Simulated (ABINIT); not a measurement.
# BiOBr (P4/nmm): G0W0 with and without spin-orbit coupling

Aim: spinor G0W0 for BiOBr (P4/nmm) beside the scalar-relativistic result.

Program: ABINIT 10.8.3. Level of theory: PBEsol and many-body steps on it, plane waves. Results are calculated unless marked as measured.

The database entry behind the starting cell differs from later determinations by our own check (0.1 to 0.3 % short, probably kX units), so it need not match the best structure at ambient conditions.

## (1) Starting point

The structure is tetragonal, space group P4/nmm (No. 129). The conventional cell has a = 3.916 Å, b = 3.916 Å, c = 8.077 Å, α = 90.00°, β = 90.00°, γ = 90.00°. Bi has 4 O at 2.32 Å and 4 Br at 3.18 Å nearest. Br has 4 Bi at 3.18 Å nearest. Nearest to O lie 4 Bi at 2.32 Å. Farther neighbours and most contacts between anions are not listed.

The cell and positions come from the Crystallography Open Database and are kept as given unless a step says otherwise. Spin-orbit coupling is left out unless a step names it.

## (2) Empty states on the mesh, 4×4×2 mesh, 121 bands

This step: ABINIT 10.8.3; DFT, PBEsol, plane waves, norm-conserving pseudopotentials.

The sums over transitions need many empty states on a uniform mesh; this step solves for them.

run.abi reads:

```
acell 3*1.0 Angstrom
rprim 
  3.916000000000 0.000000000000 0.000000000000
  0.000000000000 3.916000000000 0.000000000000
  0.000000000000 0.000000000000 8.077000000000
ntypat 3
znucl 83 35 8
natom 6
typat 1 1 2 2 3 3
xred 
  0.000000000000 0.500000000000 0.154000000000
  0.500000000000 0.000000000000 0.846000000000
  0.000000000000 0.500000000000 0.653000000000
  0.500000000000 0.000000000000 0.347000000000
  0.000000000000 0.000000000000 0.000000000000
  0.500000000000 0.500000000000 0.000000000000
pp_dirpath "pseudos"
pseudos "Bi.upf, Br.upf, O.upf"
ecut 42
ngkpt 4 4 2
nshiftk 1
shiftk 0 0 0
kptopt 1
chksymbreak 0
iscf -2
irdden 1
istwfk *1
nband 121
nbdbuf 10
tolwfr 1e-09
nstep 60
prtvol 0
indata_prefix "in"
outdata_prefix "out"
tmpdata_prefix "tmp"
```

Run with:

```sh
$ OMP_NUM_THREADS=1 mpirun -n 4 abinit run.abi > log
```

Numbers of over 12 decimals in the logs are rounded to 6 here.

The log of the run:

```text
.Version 10.8.3 of ABINIT. v10.8.2 released Aug 2026.

 Symmetries : space group P4/n m m (#129); Bravais tP (primitive tetrag.)
[... echo of the input left out ...]
== DATASET  1 ==================================================================
-   mpi_nproc: 4, omp_nthreads: 1 (-1 if OMP is not activated)

--- !DatasetInfo
iteration_state: {dtset: 1, }
dimensions: {natom: 6, nkpt: 12, mband: 121, nsppol: 1, nspinor: 1, nspden: 1, mpw: 10904, }
cutoff_energies: {ecut:  42.0, pawecutdg:  -1.0, }
[...]
1.35601    1.36457    1.37034    1.37661    1.38630    1.38630    1.38739    1.38739
   1.40141    1.48445    1.48445    1.50062    1.50062    1.50716    1.50789    1.51641
   1.57259
 prteigrs : prtvol=0 or 1, do not print more k-points.

== END DATASET(S) ==============================================================
================================================================================

 -outvars: echo values of variables after computation  --------
            nband         121
             nkpt          12
          spgroup         129
 [... the other variables as echoed above ...]

 Calculation completed.
```

The job ended after 2.7 min (4 MPI ranks of Arm Neoverse V1, shared host; peak memory 0.61 GiB).

This step gave:

```
gap                                                           : 2.207 eV
k of the valence top                                          : 0.5, 0, 0.5
k of the conduction bottom                                    : 0, 0, 0.5
least direct gap                                              : 2.272 eV
k points computed                                             : 12
lowest point of the top converged band, above the valence top : 31.66 eV
```

On this mesh the gap is 2.207 eV.

The density comes from a self-consistent run that is not shown.

## (3) Screening, 4×4×2 mesh, 111 bands, screening to 95.2 eV

The RPA dielectric matrix is built and inverted for each q.

This step: RPA screening on PBEsol, plane waves, norm-conserving pseudopotentials.

run.abi, as its differences from that of step 2:

```diff
@@ -24,10 +24,11 @@
 chksymbreak 0
-iscf -2
-irdden 1
 istwfk *1
-nband 121
-nbdbuf 10
-tolwfr 1e-09
-nstep 60
-prtvol 0
+occopt 1
+irdwfk 1
+optdriver 3
+nband 111
+ecuteps 3.5
+inclvkb 0
+awtr 1
+symchi 1
 indata_prefix "in"
```

The log of the run:

```text
.Version 10.8.3 of ABINIT. v10.8.2 released Aug 2026.

 Symmetries : space group P4/n m m (#129); Bravais tP (primitive tetrag.)
[... echo of the input left out ...]
== DATASET  1 ==================================================================
-   mpi_nproc: 4, omp_nthreads: 1 (-1 if OMP is not activated)

--- !DatasetInfo
iteration_state: {dtset: 1, }
dimensions: {natom: 6, nkpt: 12, mband: 111, nsppol: 1, nspinor: 1, nspden: 1, mpw: 10904, }
cutoff_energies: {ecut:  42.0, pawecutdg:  -1.0, }
electrons: {nelect:   9.20000000E+01, charge:   0.00000000E+00, occopt:   1.00000000E+00, tsmear:   1.00000000E-02, }

 SCREENING: Calculation of the susceptibility and dielectric matrices

 Based on a program developped by R.W. Godby, V. Olevano, G. Onida, and L. Reining.
 Incorporated in ABINIT by V. Olevano, G.-M. Rignanese, and M. Torrent.
.Using double precision arithmetic ; gwpc =  8

[... cell and pseudopotentials left out ...]
--------------------------------------------------------------------------------

 ==== K-mesh for the wavefunctions ====
 Number of points in the irreducible wedge :    12
[... list of points left out ...]
 Together with 16 symmetry operations and time-reversal symmetry
 yields    32 points in the full Brillouin Zone.

 ==== Q-mesh for the screening function ====
 Number of points in the irreducible wedge :    12
[... list of points left out ...]
 Together with 16 symmetry operations and time-reversal symmetry
 yields    32 points in the full Brillouin Zone.

 setmesh: FFT mesh size selected  =    30x   30x   60
          total number of points  =        54000

 vcoul_init : cutoff-mode = AUXILIARY_FUNCTION
 q-points for optical limit:   1
     1)      0.000010    0.000020    0.000030

- screening: taking advantage of time-reversal symmetry
- Maximum band index for partially occupied states nbvw = 46
- Remaining bands to be divided among processors   nbcw = 65
- Number of bands treated by each node ~16

 Number of electrons calculated from density =   92.0000; Expected =   92.0000
 average of density, n =  0.110067
 r_s =    1.2944
 omega_plasma =   32.0025 [eV]

 calculating chi0 at frequencies [eV] :
  1    0.000000E+00    0.000000E+00
  2    0.000000E+00    3.200247E+01

--------------------------------------------------------------------------------
  q-point number  1        q = ( 0.000000, 0.000000, 0.000000) [r.l.u.]
--------------------------------------------------------------------------------
[... chi0 elements left out ...]
 For q-point:  0.000010 0.000020 0.000030
  dielectric constant =   7.2672
  dielectric constant without local fields =   8.2102

  Average fulfillment of the sum rule on Im[epsilon] for q-point    1 :     39.90  [%]
[... wings left out ...]
  q-point number  2        q = ( 0.250000, 0.000000, 0.000000) [r.l.u.]
--------------------------------------------------------------------------------
[... chi0 elements left out ...]
  Average fulfillment of the sum rule on Im[epsilon] for q-point    2 :     47.00  [%]

 [... 10 further q-points ...]
```

Elapsed: 2.8 min, on 4 MPI ranks; peak memory 3.3 GiB.

Numbers from this step:

* ε∞ with local fields, on this mesh, along the program's q direction: 7.267
* the same without local fields: 8.210
* plasma frequency: 32.00 eV
* plane waves in the screening matrix: 249

Local fields lower ε∞ by 11 %. On a Γ-centred mesh this coarse the value itself is usually too large, while a short band sum pulls it down.

## (4) Scalar-relativistic

The self-energy is evaluated for the states that the input lists, and the levels follow from it, in one-shot runs by the linearised quasiparticle equation.

This step: G0W0 on PBEsol, plane waves, norm-conserving pseudopotentials.

run.abi, as its differences from that of step 3:

```diff
@@ -27,8 +27,19 @@
 irdwfk 1
-optdriver 3
+optdriver 4
 nband 111
+gwcalctyp 0
+ecutsigx 42
+symsigma 1
+nkptgw 3
+kptgw 
+  0.5000000000 0.0000000000 0.5000000000
+  0.0000000000 0.0000000000 0.5000000000
+  0.0000000000 0.0000000000 0.0000000000
+bdgw 
+  45 48
+  44 48
+  44 48
 ecuteps 3.5
-inclvkb 0
-awtr 1
-symchi 1
+irdscr 1
+ppmodel 1
 indata_prefix "in"
```

The log of the run:

```text
.Version 10.8.3 of ABINIT. v10.8.2 released Aug 2026.

 Symmetries : space group P4/n m m (#129); Bravais tP (primitive tetrag.)
[... echo of the input left out ...]
== DATASET  1 ==================================================================
-   mpi_nproc: 4, omp_nthreads: 1 (-1 if OMP is not activated)

--- !DatasetInfo
iteration_state: {dtset: 1, }
dimensions: {natom: 6, nkpt: 12, mband: 111, nsppol: 1, nspinor: 1, nspden: 1, mpw: 10904, }
cutoff_energies: {ecut:  42.0, pawecutdg:  -1.0, }
electrons: {nelect:   9.20000000E+01, charge:   0.00000000E+00, occopt:   1.00000000E+00, tsmear:   1.00000000E-02, }

 SIGMA: Calculation of the GW corrections

 Based on a program developped by R.W. Godby, V. Olevano, G. Onida, and L. Reining.
 Incorporated in ABINIT by V. Olevano, G.-M. Rignanese, and M. Torrent.
.Using double precision arithmetic ; gwpc =  8

[... cell and pseudopotentials left out ...]
--------------------------------------------------------------------------------

 ==== K-mesh for the wavefunctions ====
 Number of points in the irreducible wedge :    12
[... list of points left out ...]
 Together with 16 symmetry operations and time-reversal symmetry
 yields    32 points in the full Brillouin Zone.

 ==== Q-mesh for screening function ====
 Number of points in the irreducible wedge :    12
[... list of points left out ...]
 Together with 16 symmetry operations and time-reversal symmetry
 yields    32 points in the full Brillouin Zone.

 vcoul_init : cutoff-mode = AUXILIARY_FUNCTION
 q-points for optical limit:   1
     1)      0.000010    0.000020    0.000030
 setmesh: FFT mesh size selected  =    48x   48x   96
          total number of points  =       221184

 Number of electrons calculated from density =   92.0000; Expected =   92.0000
 average of density, n =  0.110067
 r_s =    1.2944
 omega_plasma =   32.0025 [eV]

 === KS Band Gaps ===
  >>>> For spin  1
   Minimum direct gap =   2.2719 [eV], located at k-point      :   0.0000  0.0000  0.5000
   Fundamental gap    =   2.2071 [eV], Top of valence bands at :   0.5000  0.0000  0.5000
                                       Bottom of conduction at :   0.0000  0.0000  0.5000
 SIGMA fundamental parameters:
 PLASMON POLE MODEL  1
 number of plane-waves for SigmaX                10817
 number of plane-waves for SigmaC and W            249
 number of plane-waves for wavefunctions         10817
 number of bands                                   111
 number of independent spin polarizations            1
 number of spinorial components                      1
 number of k-points in IBZ                          12
 number of q-points in IBZ                          12
 number of symmetry operations                      16
 number of k-points in BZ                           32
 number of q-points in BZ                           32
 number of frequencies for dSigma/dE                 9
 frequency step for dSigma/dE [eV]                0.25
 number of omega for Sigma on real axis              0
 max omega for Sigma on real axis  [eV]           0.00
 zcut for avoiding poles [eV]                     0.10

 EPSILON^-1 parameters (SCR file):
 dimension of the eps^-1 matrix on file            249
 dimension of the eps^-1 matrix used               249
 number of plane-waves for wavefunctions         10817
 number of bands                                   111
 number of q-points in IBZ                          12
 number of frequencies                               2
 number of real frequencies                          1
 number of imag frequencies                          1

 matrix elements of self-energy operator (all in [eV])

 Perturbative Calculation

--- !SelfEnergy_ee
iteration_state: {dtset: 1, }
kpoint     : [   0.500,    0.000,    0.500, ]
spin       : 1
KS_gap     :    4.212
QP_gap     :    5.774
Delta_QP_KS:    1.562
data: !SigmaeeData |
     Band     E0 <VxcDFT>   SigX SigC(E0)      Z dSigC/dE  Sig(E)    E-E0       E
       45   5.246 -16.544 -20.520   3.266   0.801  -0.248 -17.112  -0.569   4.677
       46   5.246 -16.544 -20.520   3.266   0.801  -0.248 -17.112  -0.569   4.677
       47   9.457 -13.750  -9.801  -2.743   0.824  -0.214 -12.756   0.994  10.451
       48   9.457 -13.750  -9.801  -2.743   0.824  -0.214 -12.756   0.994  10.451

--- !SelfEnergy_ee
iteration_state: {dtset: 1, }
kpoint     : [   0.000,    0.000,    0.500, ]
spin       : 1
KS_gap     :    2.272
QP_gap     :    4.186
Delta_QP_KS:    1.914
data: !SigmaeeData |
     Band     E0 <VxcDFT>   SigX SigC(E0)      Z dSigC/dE  Sig(E)    E-E0       E
       44   4.868 -15.230 -19.922   3.335   0.806  -0.241 -16.324  -1.094   3.774
       45   4.868 -15.230 -19.922   3.335   0.806  -0.241 -16.324  -1.094   3.774
[...]
--- !SelfEnergy_ee
iteration_state: {dtset: 1, }
kpoint     : [   0.000,    0.000,    0.000, ]
spin       : 1
KS_gap     :    3.009
QP_gap     :    4.871
Delta_QP_KS:    1.862
data: !SigmaeeData |
     Band     E0 <VxcDFT>   SigX SigC(E0)      Z dSigC/dE  Sig(E)    E-E0       E
[...]
46   4.642 -14.404 -18.341   2.810   0.814  -0.229 -15.321  -0.917   3.725
       47   7.650 -12.999  -9.054  -2.810   0.833  -0.200 -12.053   0.945   8.595
       48   8.580 -13.313  -9.741  -2.580   0.830  -0.205 -12.489   0.824   9.403

== END DATASET(S) ==============================================================
================================================================================

 -outvars: echo values of variables after computation  --------
           etotal      0.0000000000E+00
            nband         111
             nkpt          12
          spgroup         129
 [... the other variables as echoed above ...]

 Calculation completed.
```

It took 32 s on 4 MPI ranks; peak memory 3 GiB; 2.1 min of CPU time.

Numbers from this step:

```
G0W0 gap on the points computed              : 3.624 eV
starting gap on the mesh                     : 2.207 eV
k of the valence top                         : 0.5, 0, 0.5
k of the conduction bottom                   : 0, 0, 0.5
Z at the valence top                         : 0.801
Z at the conduction bottom                   : 0.834
least direct G0W0 gap on the computed points : 4.185 eV
```

The gap on the mesh goes from 2.21 eV to 3.62 eV, a correction of +1.42 eV.

## (5) Empty states on the mesh, 4×4×2 mesh, 244 bands

This step: DFT, PBEsol with spin-orbit coupling, plane waves, norm-conserving pseudopotentials.

run.abi, as its differences from that of step 4:

```diff
@@ -19,2 +19,3 @@
 ecut 42
+nspinor 2
 ngkpt 4 4 2
@@ -24,22 +25,10 @@
 chksymbreak 0
+iscf -2
+irdden 1
 istwfk *1
-occopt 1
-irdwfk 1
-optdriver 4
-nband 111
-gwcalctyp 0
-ecutsigx 42
-symsigma 1
-nkptgw 3
-kptgw 
-  0.5000000000 0.0000000000 0.5000000000
-  0.0000000000 0.0000000000 0.5000000000
-  0.0000000000 0.0000000000 0.0000000000
-bdgw 
-  45 48
-  44 48
-  44 48
-ecuteps 3.5
-irdscr 1
-ppmodel 1
+nband 244
+nbdbuf 22
+tolwfr 1e-09
+nstep 60
+prtvol 0
 indata_prefix "in"
```

The log of the run:

```text
.Version 10.8.3 of ABINIT. v10.8.2 released Aug 2026.

 Symmetries : space group P4/n m m (#129); Bravais tP (primitive tetrag.)
[... echo of the input left out ...]
== DATASET  1 ==================================================================
-   mpi_nproc: 4, omp_nthreads: 1 (-1 if OMP is not activated)

--- !DatasetInfo
iteration_state: {dtset: 1, }
dimensions: {natom: 6, nkpt: 12, mband: 244, nsppol: 1, nspinor: 2, nspden: 1, mpw: 10904, }
cutoff_energies: {ecut:  42.0, pawecutdg:  -1.0, }
[...]
1.40233    1.40233    1.48039    1.48039    1.48793    1.48793    1.49147    1.49147
   1.50498    1.50499    1.50866    1.50866    1.50892    1.50893    1.51740    1.51741
   1.56695    1.57573    1.57723    1.58176
 prteigrs : prtvol=0 or 1, do not print more k-points.

== END DATASET(S) ==============================================================
================================================================================

 -outvars: echo values of variables after computation  --------
            nband         244
             nkpt          12
          spgroup         129
 [... the other variables as echoed above ...]

 Calculation completed.
```

The job ended after 20 min (4 MPI ranks; peak memory 1.4 GiB).

This step gave:

- gap: 1.900 eV
- k of the valence top: 0.5, 0, 0.5
- k of the conduction bottom: 0, 0, 0.5
- least direct gap: 1.902 eV
- k points computed: 12
- lowest point of the top converged band, above the valence top: 31.73 eV

On this mesh the gap is 1.900 eV.

The density comes from a self-consistent run that is not shown, made with spin-orbit coupling and fully relativistic files.

## (6) Screening, 4×4×2 mesh, 222 bands, screening to 95.2 eV

This step: RPA screening on PBEsol with spin-orbit coupling, plane waves, norm-conserving pseudopotentials.

run.abi, as its differences from that of step 5:

```diff
@@ -25,10 +25,11 @@
 chksymbreak 0
-iscf -2
-irdden 1
 istwfk *1
-nband 244
-nbdbuf 22
-tolwfr 1e-09
-nstep 60
-prtvol 0
+occopt 1
+irdwfk 1
+optdriver 3
+nband 222
+ecuteps 3.5
+inclvkb 0
+awtr 1
+symchi 1
 indata_prefix "in"
@@ -36 +37,2 @@
 tmpdata_prefix "tmp"
+gwmem 10
```

The log of the run:

```text
.Version 10.8.3 of ABINIT. v10.8.2 released Aug 2026.

 Symmetries : space group P4/n m m (#129); Bravais tP (primitive tetrag.)
[... echo of the input left out ...]
== DATASET  1 ==================================================================
-   mpi_nproc: 4, omp_nthreads: 1 (-1 if OMP is not activated)

--- !DatasetInfo
iteration_state: {dtset: 1, }
dimensions: {natom: 6, nkpt: 12, mband: 222, nsppol: 1, nspinor: 2, nspden: 1, mpw: 10904, }
cutoff_energies: {ecut:  42.0, pawecutdg:  -1.0, }
electrons: {nelect:   9.20000000E+01, charge:   0.00000000E+00, occopt:   1.00000000E+00, tsmear:   1.00000000E-02, }

 SCREENING: Calculation of the susceptibility and dielectric matrices

 Based on a program developped by R.W. Godby, V. Olevano, G. Onida, and L. Reining.
 Incorporated in ABINIT by V. Olevano, G.-M. Rignanese, and M. Torrent.
.Using double precision arithmetic ; gwpc =  8

[... cell and pseudopotentials left out ...]
--------------------------------------------------------------------------------

 ==== K-mesh for the wavefunctions ====
 Number of points in the irreducible wedge :    12
[... list of points left out ...]
 Together with 16 symmetry operations and time-reversal symmetry
 yields    32 points in the full Brillouin Zone.

 ==== Q-mesh for the screening function ====
 Number of points in the irreducible wedge :    12
[... list of points left out ...]
 Together with 16 symmetry operations and time-reversal symmetry
 yields    32 points in the full Brillouin Zone.

 setmesh: FFT mesh size selected  =    30x   30x   60
          total number of points  =        54000

 vcoul_init : cutoff-mode = AUXILIARY_FUNCTION
 q-points for optical limit:   1
     1)      0.000010    0.000020    0.000030

- screening: taking advantage of time-reversal symmetry
- Maximum band index for partially occupied states nbvw = 92
- Remaining bands to be divided among processors   nbcw = 130
- Number of bands treated by each node ~32

 Number of electrons calculated from density =   92.0000; Expected =   92.0000
 average of density, n =  0.110067
 r_s =    1.2944
 omega_plasma =   32.0025 [eV]

 calculating chi0 at frequencies [eV] :
  1    0.000000E+00    0.000000E+00
  2    0.000000E+00    3.200247E+01

--------------------------------------------------------------------------------
  q-point number  1        q = ( 0.000000, 0.000000, 0.000000) [r.l.u.]
--------------------------------------------------------------------------------
[... chi0 elements left out ...]
 For q-point:  0.000010 0.000020 0.000030
  dielectric constant =   8.0855
  dielectric constant without local fields =   9.1469

  Average fulfillment of the sum rule on Im[epsilon] for q-point    1 :     39.93  [%]
[... wings left out ...]
  q-point number  2        q = ( 0.250000, 0.000000, 0.000000) [r.l.u.]
--------------------------------------------------------------------------------
[... chi0 elements left out ...]
  Average fulfillment of the sum rule on Im[epsilon] for q-point    2 :     47.05  [%]

 [... 10 further q-points ...]
```

The job ended after 47 min (4 MPI ranks; peak memory 2.4 GiB).

This step gave:

```yaml
eps_infinity_with_local_fields_on_this_mesh_along_the_program_s_q_direction: 8.085
the_same_without_local_fields: 9.147
plasma_frequency: 32.00 eV
plane_waves_in_the_screening_matrix: 249
```

(Part 1 of 2 ends here.)

[Paths, hosts, dates, memory and timing lines, banners, echoed tables and standing remarks are left out of the program output.]

[Logs are printed without paths, hosts, clocks, repeated set-up lines and the standing remarks that a program may print on its own settings, such as how far it seeks lower states.]

[Runs of the session that timed out or met a known fault of the program may be left out.]

[Hosts, paths, dates, database ids (printed as entryN), source tags and the programs' standing remarks are cut or masked in the printed files.]

[G0W0 gaps are taken among the corrected bands and points alone; a level outside them can change the order at an edge.]

[Where the unnamed code stands beside ABINIT at settings called matched, ABINIT's density can come from a denser mesh and the files from another edition; pairs whose starting gaps differed by over 0.03 eV were left out, so agreement reads better than it is.]
